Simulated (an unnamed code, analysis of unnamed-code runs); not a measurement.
# Does the charge change how N moves in Al3GaN4 (Pm)?

Aim: compare the barrier of one jump in Al3GaN4 (Pm) across charge states. The case: V_N hop (3.1 Å), in a cell of 96 host atoms with 1 N taken out.

Method: migration barriers of one hop by charge state from climbing-image bands, PBEsol; no image-charge correction, which largely cancels along a path, in analysis of the unnamed code runs 0.2.0.

## (1) Starting point

The cell holds 95 atoms: 36 Al, 12 Ga and 47 N. Cell: a = 10.087 Å, b = 9.390 Å, c = 10.836 Å, α = 90.0°, β = 90.0°, γ = 90.0°. It derives from Al3GaN4 (space group Pm). Nearest the centre at fractional (0.558, 0.583, 0.708): Al90 at 1.08 Å, N92 at 1.56 Å, Al75 at 2.46 Å, Al74 at 2.47 Å, Ga91 at 2.48 Å, Al73 at 2.49 Å, N48 at 2.66 Å, N77 at 2.71 Å.

The cell's shortest repeat is 9.4 Å.

## (2) The bands

Climbing-image bands with the unnamed code at one point at (¼, ¼, ¼), on 1 × NVIDIA GB200 with 32 threads of Arm Neoverse V2, shared host:

```
charge  moment (μB)  images  iterations               energies along the band (eV)  time
    +3            0       5           8  0.00, 0.81, 1.92, 2.47, 1.82, 0.71, -0.21  17 s
     0            1       5          10  0.00, 0.30, 2.19, 2.53, 1.82, 0.30, -0.64  27 s
```

## (3) Barriers and rates

Arrhenius rates with an assumed prefactor of 1e13 per second. The hop rate by temperature:

```
temperature (K)  charge +3 (1/s)  charge +0, moment 1 (1/s)
            200          6.4e-50                    1.9e-51
            300          3.4e-29                    3.3e-30
            400          8.0e-19                    1.4e-19
            600           1.9e-8                     5.7e-9
            800          0.00283                    0.00117
           1000             3.64                       1.80
```

## (4) Summary of results

```
barrier at charge plus 3  : 2.47 eV
barrier at charge 0, 1 μB : 2.53 eV
```

**Reading.** The barrier is lowest at charge +3 (2.47 eV) and highest at 0 (2.53 eV). No image-charge correction is applied. The order of the top as a saddle was not checked for all atoms, so a bent path could be lower. Keep in mind: one k-point off the zone centre stands for the whole zone.

[Logs are printed without paths, hosts, clocks, repeated set-up lines and the standing remarks that a program may print on its own settings, such as how far it seeks lower states.]

[Hosts, paths, dates, database ids (printed as entryN), source tags and the programs' standing remarks are cut or masked in the printed files.]
